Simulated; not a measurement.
# AlBO3 (R-3c): the host for defect calculations

Aim: the runs on the perfect crystal AlBO3 (R-3c) that a defect calculation needs first.

Calculated with an electronic-structure code; plane-wave PAW DFT, PBEsol; relaxation of the host's cell and atoms, in the first sound run; inputs show where later runs differ.

Report form: the programs' logs are mostly left out.

## 1. Starting point

It takes space group R-3c (No. 167, trigonal). Conventional cell: a = 4.505 Å, b = 4.505 Å, c = 13.903 Å, α = 90.00°, β = 90.00°, γ = 120.00°. Al has 6 O at 1.94 Å nearest. Nearest to B lie 3 O at 1.39 Å. Nearest to O lie 1 B at 1.39 Å and 2 Al at 1.94 Å. Farther neighbours and most contacts between anions are not listed.

## 2. Host cell relaxation

Cell and atoms are relaxed together, until forces and stress fall under their thresholds.

File cell/input.yaml:

```yaml
crystal:
  lattice:
    - [2.2527389, 1.3006194, 4.6343053]
    - [-2.2527389, 1.3006194, 4.6343053]
    - [0.0, -2.6012388, 4.6343053]
  atoms:
    - { symbol: Al, position: [1.0, 1.0, 0.0] }
    - { symbol: Al, position: [0.5, 0.5, 0.5] }
    - { symbol: B, position: [0.25, 0.25, 0.25] }
    - { symbol: B, position: [0.75, 0.75, 0.75] }
    - { symbol: O, position: [0.25, 0.942096, 0.557904] }
    - { symbol: O, position: [0.942096, 0.557904, 0.25] }
    - { symbol: O, position: [0.442096, 0.75, 0.057904] }
    - { symbol: O, position: [0.75, 0.057904, 0.442096] }
    - { symbol: O, position: [0.057904, 0.442096, 0.75] }
    - { symbol: O, position: [0.557904, 0.25, 0.942096] }
basis:
  ecutwfc: 420
  xc_grid: 2
hamiltonian:
  xc: pbesol
kpoints:
  mp_grid: { grid: [7, 7, 7] }
scf:
  occupations: { method: fixed }
  max_iter: 100
relax:
  f_tol: 0.005
  max_steps: 60
  cell: {}
output:
  forces: true
  stress: true
checkpoint:
  write: "../cell.run"
  compress: false
  write_wavefunctions: false
  write_every: 100000
```

Started as:

```sh
> dft run input.yaml --threads 32 --pin off --max-ram 84787MiB --backend cpu --events-out ev --progress --plain --runs-dir out
```

It took 2.4 s on 32 threads of Arm Neoverse V2, shared host; peak memory 0.63 GiB.

Step by step:

```csv
step,energy less that of the first step (eV),largest force component (eV/Å),pressure (GPa),volume (Å³)
1,0.0000,0.0475,-5.24,81.47
2,-0.0313,0.0278,-2.40,80.37
3,-0.0439,0.0227,0.25,79.47
4,-0.0438,0.0037,0.02,79.51
5,-0.0333,0.0031,-0.23,79.51
6,-0.0339,0.0011,0.01,79.43
7*,-0.0333,0.0011,0.00,79.43
```

Relaxation steps marked * repeat the geometry before them on a plane-wave basis chosen anew for their cell, so energy and pressure can jump there. The log counts 2 steps on a newly chosen plane-wave basis, not all of them marked here; energy and pressure can jump at such steps.

Forces are held to the 12 operations that the run works with; a distortion that breaks them can't arise in this run.

```
conventional cell, symmetrised  before   after  change
                         a (Å)   4.505   4.475  -0.7 %
                         b (Å)   4.505   4.475  -0.7 %
                         c (Å)  13.903  13.737  -1.2 %
              volume (Å³/atom)    8.15    7.94  -2.5 %
```

Numbers from this step:

- pressure: 8.81e-4 GPa

The relaxation ends with a largest force component of 0.0011 eV/Å and a pressure of 0.00 GPa.

## 3. Dielectric tensors of the host

The response to a uniform electric field gives the electronic dielectric tensor.

This step: plane-wave PAW DFPT, PBEsol; dielectric tensors, Born charges and zone-centre modes of the host.

File eps/input.yaml:

```yaml
crystal:
  lattice:
    - [2.2376521246, 1.2919090565, 4.5791325286]
    - [-2.2376521246, 1.2919090565, 4.5791325286]
    - [0.0, -2.5838181129, 4.5791325286]
  atoms:
    - { symbol: Al, position: [1.0, 1.0, 0.0] }
    - { symbol: Al, position: [0.5, 0.5, 0.5] }
    - { symbol: B, position: [0.25, 0.25, 0.25] }
    - { symbol: B, position: [0.75, 0.75, 0.75] }
    - { symbol: O, position: [0.25, 0.9412632629, 0.5587367371] }
    - { symbol: O, position: [0.9412632629, 0.5587367371, 0.25] }
    - { symbol: O, position: [0.4412632629, 0.75, 0.0587367371] }
    - { symbol: O, position: [0.75, 0.0587367371, 0.4412632629] }
    - { symbol: O, position: [0.0587367371, 0.4412632629, 0.75] }
    - { symbol: O, position: [0.5587367371, 0.25, 0.9412632629] }
basis:
  ecutwfc: 420
hamiltonian:
  xc: pbesol
kpoints:
  mp_grid: { grid: [7, 7, 7] }
scf:
  occupations: { method: fixed }
  max_iter: 100
phonons:
  method: dfpt
  dielectric: true
  rigid_motions: translations
```

The job ended after 21 s (32 threads; peak memory 2 GiB).

Electronic dielectric tensor:

```
3.35 0.00 0.00
0.00 3.35 0.00
0.00 0.00 3.06
```

Static dielectric tensor:

```
8.63 0.00 0.00
0.00 8.63 0.00
0.00 0.00 8.51
```

The principal values of the electronic dielectric tensor are 3.06, 3.35 and 3.35. The principal values of the static dielectric tensor are 8.51, 8.63 and 8.63.

## 4. Defect free supercell on its symmetric sites

This cell, the one that will hold the defects, is built from the relaxed host. It is run at the k-points of the defect runs; forces that show here come from the change of settings, chiefly the coarser sampling.

This step: plane-wave PAW DFT, PBEsol; single point of the defect-free supercell.

System of this step: AlBO3 (R-3c). The cell holds 80 atoms: 16 Al, 16 B and 48 O. Cell: a = 10.516 Å, b = 10.516 Å, c = 10.516 Å, α = 50.4°, β = 50.4°, γ = 50.4°.

File pristine.point/input.yaml:

```yaml
crystal:
  lattice:
    - [4.4753042491, 2.5838181129, 9.1582650571]
    - [-4.4753042491, 2.5838181129, 9.1582650571]
    - [0.0, -5.1676362259, 9.1582650571]
  atoms:
    - { symbol: Al, position: [0.0, 0.0, 0.0] }
    - { symbol: Al, position: [0.25, 0.25, 0.25] }
    - { symbol: B, position: [0.125, 0.125, 0.125] }
    - { symbol: B, position: [0.375, 0.375, 0.375] }
    - { symbol: O, position: [0.125, 0.4706316314, 0.2793683686] }
    - { symbol: O, position: [0.4706316314, 0.2793683686, 0.125] }
    - { symbol: O, position: [0.2206316314, 0.375, 0.0293683686] }
    - { symbol: O, position: [0.375, 0.0293683686, 0.2206316314] }
[... 68 atom lines left out ...]
    - { symbol: O, position: [0.7206316314, 0.875, 0.5293683686] }
    - { symbol: O, position: [0.875, 0.5293683686, 0.7206316314] }
    - { symbol: O, position: [0.5293683686, 0.7206316314, 0.875] }
    - { symbol: O, position: [0.7793683686, 0.625, 0.9706316314] }
basis:
  ecutwfc: 420
  xc_grid: 2
hamiltonian:
  xc: pbesol
kpoints:
  mp_grid: { grid: [1, 1, 1] }
scf:
  occupations: { method: fermi_dirac, width: 0.01 }
  max_iter: 80
output:
  forces: true
checkpoint:
  write: "../pristine.point.run"
  compress: false
  write_wavefunctions: false
  write_every: 100000
```

Started as:

```sh
> dft run input.yaml --threads 32 --pin off --max-ram 84787MiB --backend cuda --events-out ev --progress --plain --runs-dir out --max-vram 78GiB
```

Wall time 1.5 s (1 × NVIDIA GB200 with 32 threads); peak memory 1.1 GiB; 2.9 s of CPU time.

## 5. Defect free supercell relaxed from displaced atoms

This step: plane-wave PAW DFT, PBEsol; relaxation of the defect-free supercell from random displacements, a test of the host's stability.

pristine.rattled/input.yaml, as its differences from pristine.point/input.yaml of step 4:

```diff
@@ -98,4 +98,8 @@
   forces: true
+relax:
+  f_tol: 0.015
+  max_steps: 120
+  random_displacement: { amplitude: 0.06, seed: 9516 }
 checkpoint:
-  write: "../pristine.point.run"
+  write: "../pristine.rattled.run"
   compress: false
```

It took 2.6 s on 1 × NVIDIA GB200 with 32 threads; peak memory 1.1 GiB.

The steps of the relaxation:

```csv
step,energy less that of the first step (eV),largest force component (eV/Å)
1,0.0000,4.9436
2,-2.3496,2.8077
3,-3.5727,0.0388
4,-3.5727,0.0389
5,-3.5739,0.0008
```

The relaxation ends 45 meV an atom lower than the displaced start, with a largest force component of 7.6e-4 eV/Å.

## 6. Outcome

| Item | Value |
| --- | --- |
| primitive cell vectors, lengths | 5.258, 5.258, 5.258 Å |
| electronic dielectric constant | principal values (3.06, 3.35, 3.35) |
| static dielectric constant | principal values (8.51, 8.63, 8.63) |
| gap on the k-mesh of the response run (PBEsol) | 5.82 eV |
| symmetric supercell less the displaced and relaxed one | 0.000 eV |

In words: Step 5: The energy fell by 3.574 eV from the randomly displaced start; the atoms end within 0.005 Å of the sites as typed, once the mean shift is taken out. The displaced cell ends within 0.01 eV of the symmetric one, so no lower structure shows in this supercell. The k-mesh can miss the band edges, so this gap is an upper bound at this level. All at zero temperature.

[Logs are printed without paths, hosts, clocks, repeated set-up lines and the standing remarks that a program may print on its own settings, such as how far it seeks lower states.]

[Hosts, paths, dates, database ids (printed as entryN), source tags and the programs' standing remarks are cut or masked in the printed files.]

[Runs of the host that timed out are not shown.]

[For some hosts the program warned that the k-mesh of the response run may be too coarse for force constants and the static dielectric constant; such warnings are not always shown.]
